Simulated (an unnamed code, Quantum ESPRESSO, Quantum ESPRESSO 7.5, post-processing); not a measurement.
# Ag(100), 5 layers: capacitance across a vacuum gap

How does the Fermi level of Ag(100), 5 layers move as charge is added against a counter-electrode?

Main program and level: Quantum ESPRESSO 7.5; plane-wave DFT, PBE, GBRV ultrasoft pseudopotentials (geometry by the unnamed code with PAW datasets; geometry under PBE).

Experimental background.

“Anisotropic work function of elemental crystals” (2019, arxiv:1902.07811) quotes from earlier work for Ag (clean (100) face): work function (clean (100) face) 4.36 eV.

This is a report of a sequence of runs, with most program output left out.

## Step 1: The starting structure

The cell holds 5 atoms: 5 Ag. Cell: a = 2.892 Å, b = 2.892 Å, c = 23.180 Å, α = 90.0°, β = 90.0°, γ = 90.0°. It derives from Ag. Vacuum lies along c.

## Step 2: Relaxation with the unnamed code

The geometry comes first, from a plane-wave PAW code, so that the later runs on this slab share one structure.

input.yaml

```yaml
crystal:
  lattice:
    - [2.8920667351, 0.0, 0.0]
    - [0.0, 2.8920667351, 0.0]
    - [0.0, 0.0, 23.18]
  atoms:
    - { symbol: Ag, position: [0.0, 0.0, 0.3235547886] }
    - { symbol: Ag, position: [0.5, 0.5, 0.4117773943] }
    - { symbol: Ag, position: [0.0, 0.0, 0.5] }
    - { symbol: Ag, position: [0.5, 0.5, 0.5882226057] }
    - { symbol: Ag, position: [0.0, 0.0, 0.6764452114] }
kpoints:
  mp_grid: { grid: [8, 8, 1] }
hamiltonian:
  xc: pbe
scf:
  occupations: { method: fermi_dirac, width: 0.1 }
  convergence: { dr2_threshold: 1.0e-08 }
efield:
  axis: 3
  dipole_correction: true
  ramp_position: 0.97
  ramp_width: 0.04
relax:
  f_tol: 0.01
  constraints: [{ sites: [0, 1, 2] }]
output:
  write_potential: true
  write_density: true
  volumetric_format: npy
```

Started as:

```bash
> dft run input.yaml --threads 4 --pin off --max-ram 8192MiB --backend cpu --events-out ev --progress --plain --runs-dir out
```

Wall time 10 s (4 threads of Arm Neoverse V2, shared host); peak memory 0.55 GiB; 39 s of CPU time.

The steps of the relaxation:

| step | energy less that of the first step (eV) | largest force component (eV/Å) |
| --- | --- | --- |
| 1 | 0.0000 | 0.1051 |
| 2 | -0.0064 | 0.0792 |
| 3 | -0.0088 | 0.0037 |

The atoms that moved most (Å):

| atom | dx | dy | dz | length |
| --- | --- | --- | --- | --- |
| Ag5 | 0.000 | 0.000 | 0.101 | 0.101 |
| Ag4 | 0.000 | 0.000 | 0.067 | 0.067 |

The relaxed structure:

```xyz
5
Lattice="2.8921 0.0000 0.0000 0.0000 2.8921 0.0000 0.0000 0.0000 23.1800" Properties=species:S:1:pos:R:3
Ag    0.0000    0.0000    7.5000
Ag    1.4460    1.4460    9.5450
Ag    0.0000    0.0000   11.5900
Ag    1.4460    1.4460   13.7016
Ag    0.0000    0.0000   15.7806
```

The relaxation lowers the energy by 2 meV an atom. Held were the atoms numbered 1, 2 and 3; the forces quoted are those on the free ones.

This step gave:

- free energy: -37951.8940 eV
- energy at zero smearing: -37951.8699 eV
- smearing term TS: 0.04820 eV
- Fermi energy: 5.270 eV
- symmetry operations: 8
- work function of the upper face: 4.261 eV
- work function of the lower face: 4.260 eV
- dipole along the normal: -4.14e-5 e·Å

## Step 3: Self-consistent run: charge -0.0251 e

ESM with bc3 puts vacuum below and a metal electrode at the cell's upper end, z = c/2, which holds the counter charge and sets the zero of potential. tot_charge counts missing electrons, so a negative value adds electrons. The energies and forces that the log prints for charged cells are not used here.

Level of this step: plane-wave DFT, PBE, GBRV ultrasoft pseudopotentials (Quantum ESPRESSO 7.5).

q0.in

```
&control
  prefix = 'q0'
  outdir = './out'
  pseudo_dir = './pseudo'
  calculation = 'scf'
  tprnfor = .true.
/
&system
  ibrav = 0
  nat = 5
  ntyp = 1
  ecutwfc = 40
  ecutrho = 200
  occupations = 'smearing'
  smearing = 'mv'
  degauss = 0.02
  assume_isolated = 'esm'
  esm_bc = 'bc3'
  tot_charge = -0.0251
/
&electrons
  conv_thr = 1e-08
  mixing_beta = 0.4
  electron_maxstep = 120
  mixing_mode = 'local-TF'
/
ATOMIC_SPECIES
  Ag  107.8682  ag_pbe_v1.4.uspp.F.UPF
CELL_PARAMETERS angstrom
  2.89206673510000 0.00000000000000 0.00000000000000
  0.00000000000000 2.89206673510000 0.00000000000000
  0.00000000000000 0.00000000000000 23.18000000000000
ATOMIC_POSITIONS crystal
  Ag  0.000000000000 0.000000000000 -0.157043908023
  Ag  0.500000000000 0.500000000000 -0.068821302323
  Ag  0.000000000000 0.000000000000 0.019401303377
  Ag  0.500000000000 0.500000000000 0.110498445381
  Ag  -0.000000000000 0.000000000000 0.200184546505
K_POINTS automatic
  8 8 1 0 0 0
```

Started as:

```bash
> OMP_NUM_THREADS=1 mpirun -n 4 pw.x -nk 4 -in q0.in > q0.out
```

This step gave:

| Quantity | Value |
| --- | --- |
| Fermi energy | -1.405 eV |
| vacuum line at the lower end of the cell, over the Fermi level | 4.276 eV |
| slope of the potential above | -0.5434 eV/Å |
| vacuum line at the upper end of the cell, over the Fermi level | 1.404 eV |

The potential energy, planar mean oscillates, so the rows of the table below give means over windows of 2.09 Å about each position, cut where the curve ends. Its maxima inside the range that stand out by 2 % of the span (Å: eV): -2.7: -0.804, -0.6: -0.731, 1.5: -0.246, 3.6: -0.517, 6.7: 3.77. Its minima: -3.6: -18.9, -1.6: -19.2, 0.5: -19.0, 2.5: -19.2, 4.6: -19.0.

Electrostatic potential energy of an electron; zero at the Fermi level. The potential energy, planar mean by z; means over each step:

z (Å), potential energy, planar mean (eV) and a bar from the least value:
```
   -10.54        4.3 ##############################
    -8.46        4.3 ##############################
    -6.37        4.2 ##############################
    -4.28       -6.2 ######
    -2.19       -8.9 
    -0.10       -8.8 
     1.99       -8.4 #
     4.08       -8.6 #
     6.17        1.9 #########################
     8.26        3.2 ############################
    10.35        2.1 #########################
```

The run needed 38 iterations to bring the estimated error under 1e-08 Ry.

Inside the slab this potential holds the local part of the pseudopotentials, which can be repulsive at the nuclei; only its value in the vacuum has a meaning of its own.

Gauss's law asks for a slope of 180.95 q/A = -0.543 eV/Å in the gap; the run gives -0.543.

## Step 4: Ground state: charge -0.0125 e

The charge is stepped; where the run before has converged, its density is the start.

q1.in is the input of step 3 with these lines changed:

```diff
@@ -1,3 +1,3 @@
 &control
-  prefix = 'q0'
+  prefix = 'q1'
   outdir = './out'
@@ -18,3 +18,3 @@
   esm_bc = 'bc3'
-  tot_charge = -0.0251
+  tot_charge = -0.0125
 /
@@ -25,2 +25,3 @@
   mixing_mode = 'local-TF'
+  startingpot = 'file'
 /
```

Started as:

```bash
> cp -r out/q0.save out/q1.save
> OMP_NUM_THREADS=1 mpirun -n 4 pw.x -nk 4 -in q1.in > q1.out
```

Numbers from this step:

* Fermi energy: -2.825 eV
* vacuum line at the lower end of the cell, over the Fermi level: 4.274 eV
* slope of the potential above: -0.2706 eV/Å
* vacuum line at the upper end of the cell, over the Fermi level: 2.825 eV

The electrode's potential over the Fermi level goes from 1.404 to 2.825 eV, the far face's from 4.276 to 4.274 eV.

## Step 5: Ground state

q2.in is the input of step 4 with these lines changed:

```diff
@@ -1,3 +1,3 @@
 &control
-  prefix = 'q1'
+  prefix = 'q2'
   outdir = './out'
@@ -18,3 +18,3 @@
   esm_bc = 'bc3'
-  tot_charge = -0.0125
+  tot_charge = 0.0
 /
```

Started as:

```bash
> cp -r out/q1.save out/q2.save
> OMP_NUM_THREADS=1 mpirun -n 4 pw.x -nk 4 -in q2.in > q2.out
```

This step gave:

| Property | Result |
| --- | --- |
| Fermi energy | -4.265 eV |
| vacuum line at the lower end of the cell, over the Fermi level | 4.271 eV |
| slope of the potential above | 5.94e-5 eV/Å |
| vacuum line at the upper end of the cell, over the Fermi level | 4.265 eV |

The run needed 17 iterations to bring the estimated error under 1e-08 Ry.

The electrode's potential over the Fermi level goes from 2.825 to 4.265 eV, the far face's from 4.274 to 4.271 eV.

## Step 6: SCF with pw.x: charge 0.0125 e

q3.in is the input of step 5 with these lines changed:

```diff
@@ -1,3 +1,3 @@
 &control
-  prefix = 'q2'
+  prefix = 'q3'
   outdir = './out'
@@ -18,3 +18,3 @@
   esm_bc = 'bc3'
-  tot_charge = 0.0
+  tot_charge = 0.0125
 /
```

Started as:

```bash
> cp -r out/q2.save out/q3.save
> OMP_NUM_THREADS=1 mpirun -n 4 pw.x -nk 4 -in q3.in > q3.out
```

This step gave:

```
Fermi energy                                                   : -5.729 eV
vacuum line at the lower end of the cell, over the Fermi level : 4.265 eV
slope of the potential above                                   : 0.2708 eV/Å
vacuum line at the upper end of the cell, over the Fermi level : 5.729 eV
```

The electrode's potential over the Fermi level goes from 4.265 to 5.729 eV, the far face's from 4.271 to 4.265 eV.

## Step 7: Self-consistent run: charge 0.0251 e

q4.in is the input of step 6 with these lines changed:

```diff
@@ -1,3 +1,3 @@
 &control
-  prefix = 'q3'
+  prefix = 'q4'
   outdir = './out'
@@ -18,3 +18,3 @@
   esm_bc = 'bc3'
-  tot_charge = 0.0125
+  tot_charge = 0.0251
 /
```

Started as:

```bash
> cp -r out/q3.save out/q4.save
> OMP_NUM_THREADS=1 mpirun -n 4 pw.x -nk 4 -in q4.in > q4.out
```

Read from the output:

- Fermi energy: -7.224 eV
- vacuum line at the lower end of the cell, over the Fermi level: 4.264 eV
- slope of the potential above: 0.5437 eV/Å
- vacuum line at the upper end of the cell, over the Fermi level: 7.225 eV

The electrode's potential over the Fermi level goes from 5.729 to 7.225 eV, the far face's from 4.265 to 4.264 eV.

## Step 8: Ground state: charge 0.0502 e

q5.in is the input of step 7 with these lines changed:

```diff
@@ -1,3 +1,3 @@
 &control
-  prefix = 'q4'
+  prefix = 'q5'
   outdir = './out'
@@ -18,3 +18,3 @@
   esm_bc = 'bc3'
-  tot_charge = 0.0251
+  tot_charge = 0.0502
 /
```

Started as:

```bash
> cp -r out/q4.save out/q5.save
> OMP_NUM_THREADS=1 mpirun -n 4 pw.x -nk 4 -in q5.in > q5.out
```

This step gave:

```
Fermi energy                                                   : -10.25 eV
vacuum line at the lower end of the cell, over the Fermi level : 4.267 eV
slope of the potential above                                   : 1.087 eV/Å
vacuum line at the upper end of the cell, over the Fermi level : 10.25 eV
```

The electrode's potential over the Fermi level goes from 7.225 to 10.252 eV, the far face's from 4.264 to 4.267 eV.

Gauss's law asks for a slope of 180.95 q/A = 1.086 eV/Å in the gap; the run gives 1.087.

Each curve counts from the Fermi level of its own run.

The potential energy (potential at -0.0251 e) oscillates, so the rows of the table below give means over windows of 2.09 Å about each position, cut where the curve ends. Its maxima inside the range that stand out by 2 % of the span (Å: eV): -2.7: -0.804, -0.6: -0.731, 1.5: -0.246, 3.6: -0.517, 6.7: 3.77. Its minima: -3.6: -18.9, -1.6: -19.2, 0.5: -19.0, 2.5: -19.2, 4.6: -19.0.

The runs together. Potential energy against z; means over each step:

| z (Å) | potential at -0.0251 e (eV) | potential at -0.0125 e (eV) | potential at 0 e (eV) | potential at 0.0125 e (eV) | potential at 0.0251 e (eV) | potential at 0.0502 e (eV) |
| --- | --- | --- | --- | --- | --- | --- |
| -10.54 | 4.28 | 4.27 | 4.27 | 4.26 | 4.26 | 4.27 |
| -8.46 | 4.28 | 4.27 | 4.27 | 4.26 | 4.26 | 4.27 |
| -6.37 | 4.17 | 4.17 | 4.17 | 4.16 | 4.16 | 4.17 |
| -4.28 | -6.20 | -6.20 | -6.20 | -6.20 | -6.20 | -6.20 |
| -2.19 | -8.88 | -8.88 | -8.88 | -8.88 | -8.88 | -8.88 |
| -0.10 | -8.78 | -8.78 | -8.78 | -8.78 | -8.78 | -8.78 |
| 1.99 | -8.44 | -8.44 | -8.44 | -8.44 | -8.44 | -8.43 |
| 4.08 | -8.58 | -8.57 | -8.57 | -8.56 | -8.55 | -8.53 |
| 6.17 | 1.88 | 1.96 | 2.05 | 2.14 | 2.25 | 2.49 |
| 8.26 | 3.19 | 3.71 | 4.25 | 4.82 | 5.41 | 6.64 |
| 10.35 | 2.08 | 3.16 | 4.27 | 5.39 | 6.55 | 8.91 |

## Step 9: Potential against charge, and the capacitance

Numbers from this step:

```
mean capacitance (straight-line fit) : 1.629 μF/cm²
effective gap ε₀/C                   : 5.436 Å
```

The electrode's potential less the Fermi level by charge of the slab:

| charge of the slab (1e13 e/cm²) | electrode's potential less the Fermi level (eV) |
| --- | --- |
| -3.00 | 1.40 |
| -1.49 | 2.82 |
| 0.00 | 4.27 |
| 1.49 | 5.73 |
| 3.00 | 7.23 |
| 6.00 | 10.3 |

The differential capacitance by charge of the slab:

| charge of the slab (1e13 e/cm²) | differential capacitance (μF/cm²) |
| --- | --- |
| -2.25 | 1.70 |
| -0.75 | 1.66 |
| 0.75 | 1.64 |
| 2.25 | 1.61 |
| 4.50 | 1.59 |

## Step 10: Self-consistent run: constant Fermi level -4.5 eV

GC-SCF turns the question round: the Fermi level is set (gcscf_mu, against the electrode) and the charge is found.

mu0.in is the input of step 8 with these lines changed:

```diff
@@ -1,3 +1,3 @@
 &control
-  prefix = 'q5'
+  prefix = 'mu0'
   outdir = './out'
@@ -18,10 +18,14 @@
   esm_bc = 'bc3'
-  tot_charge = 0.0502
+  lgcscf = .true.
+  gcscf_mu = -4.5
+  gcscf_conv_thr = 0.001
 /
 &electrons
-  conv_thr = 1e-08
-  mixing_beta = 0.4
-  electron_maxstep = 120
-  mixing_mode = 'local-TF'
-  startingpot = 'file'
+  conv_thr = 1e-09
+  mixing_beta = 0.2
+  electron_maxstep = 160
+  mixing_mode = 'TF'
+  diagonalization = 'rmm-davidson'
+  diago_rmm_conv = .false.
+  diago_full_acc = .true.
 /
```

Started as:

```bash
> OMP_NUM_THREADS=1 mpirun -n 4 pw.x -nk 4 -in mu0.in > mu0.out
```

Read from the output:

| Item | Value |
| --- | --- |
| Fermi energy | -4.500 eV |
| charge found by GC-SCF | 0.002031 e |
| vacuum line at the lower end of the cell, over the Fermi level | 4.262 eV |
| slope of the potential above | 0.04404 eV/Å |
| vacuum line at the upper end of the cell, over the Fermi level | 4.500 eV |

The potential energy, planar mean oscillates, so the rows of the table below give means over windows of 2.09 Å about each position, cut where the curve ends. Its maxima inside the range that stand out by 2 % of the span (Å: eV): -2.7: -0.807, -0.6: -0.735, 1.5: -0.244, 3.6: -0.503. Its minima: -3.6: -18.9, -1.6: -19.2, 0.5: -19.0, 2.5: -19.2, 4.6: -19.0.

Electrostatic potential energy of an electron; zero at the Fermi level. Table of potential energy, planar mean by z; means over each step:

| z (Å) | potential energy, planar mean (eV) |
| --- | --- |
| -10.54 | 4.26 |
| -8.46 | 4.26 |
| -6.37 | 4.16 |
| -4.28 | -6.21 |
| -2.19 | -8.89 |
| -0.10 | -8.78 |
| 1.99 | -8.44 |
| 4.08 | -8.57 |
| 6.17 | 2.06 |
| 8.26 | 4.34 |
| 10.35 | 4.45 |

Gauss's law asks for a slope of 180.95 q/A = 0.044 eV/Å in the gap; the run gives 0.044.

## Step 11: SCF with pw.x: constant Fermi level -5.0 eV

mu1.in is the input of step 10 with these lines changed:

```diff
@@ -1,3 +1,3 @@
 &control
-  prefix = 'mu0'
+  prefix = 'mu1'
   outdir = './out'
@@ -19,3 +19,3 @@
   lgcscf = .true.
-  gcscf_mu = -4.5
+  gcscf_mu = -5.0
   gcscf_conv_thr = 0.001
```

Started as:

```bash
> OMP_NUM_THREADS=1 mpirun -n 4 pw.x -nk 4 -in mu1.in > mu1.out
```

This step gave:

```
Fermi energy                                                   : -5.000 eV
charge found by GC-SCF                                         : 0.006311 e
vacuum line at the lower end of the cell, over the Fermi level : 4.260 eV
slope of the potential above                                   : 0.1368 eV/Å
vacuum line at the upper end of the cell, over the Fermi level : 5.001 eV
```

Gauss's law asks for a slope of 180.95 q/A = 0.137 eV/Å in the gap; the run gives 0.137.

(Continued in part 2 of 2.)

[Logs are printed without paths, hosts, clocks, repeated set-up lines and the standing remarks that a program may print on its own settings, such as how far it seeks lower states.]

[Hosts, paths, dates, database ids (printed as entryN), source tags and the programs' standing remarks are cut or masked in the printed files.]

[Maps of the electrostatic potential energy from the unnamed code leave out the sawtooth potential of an applied field or a dipole correction, so their vacuum need not be flat; planar profiles and work functions include it.]
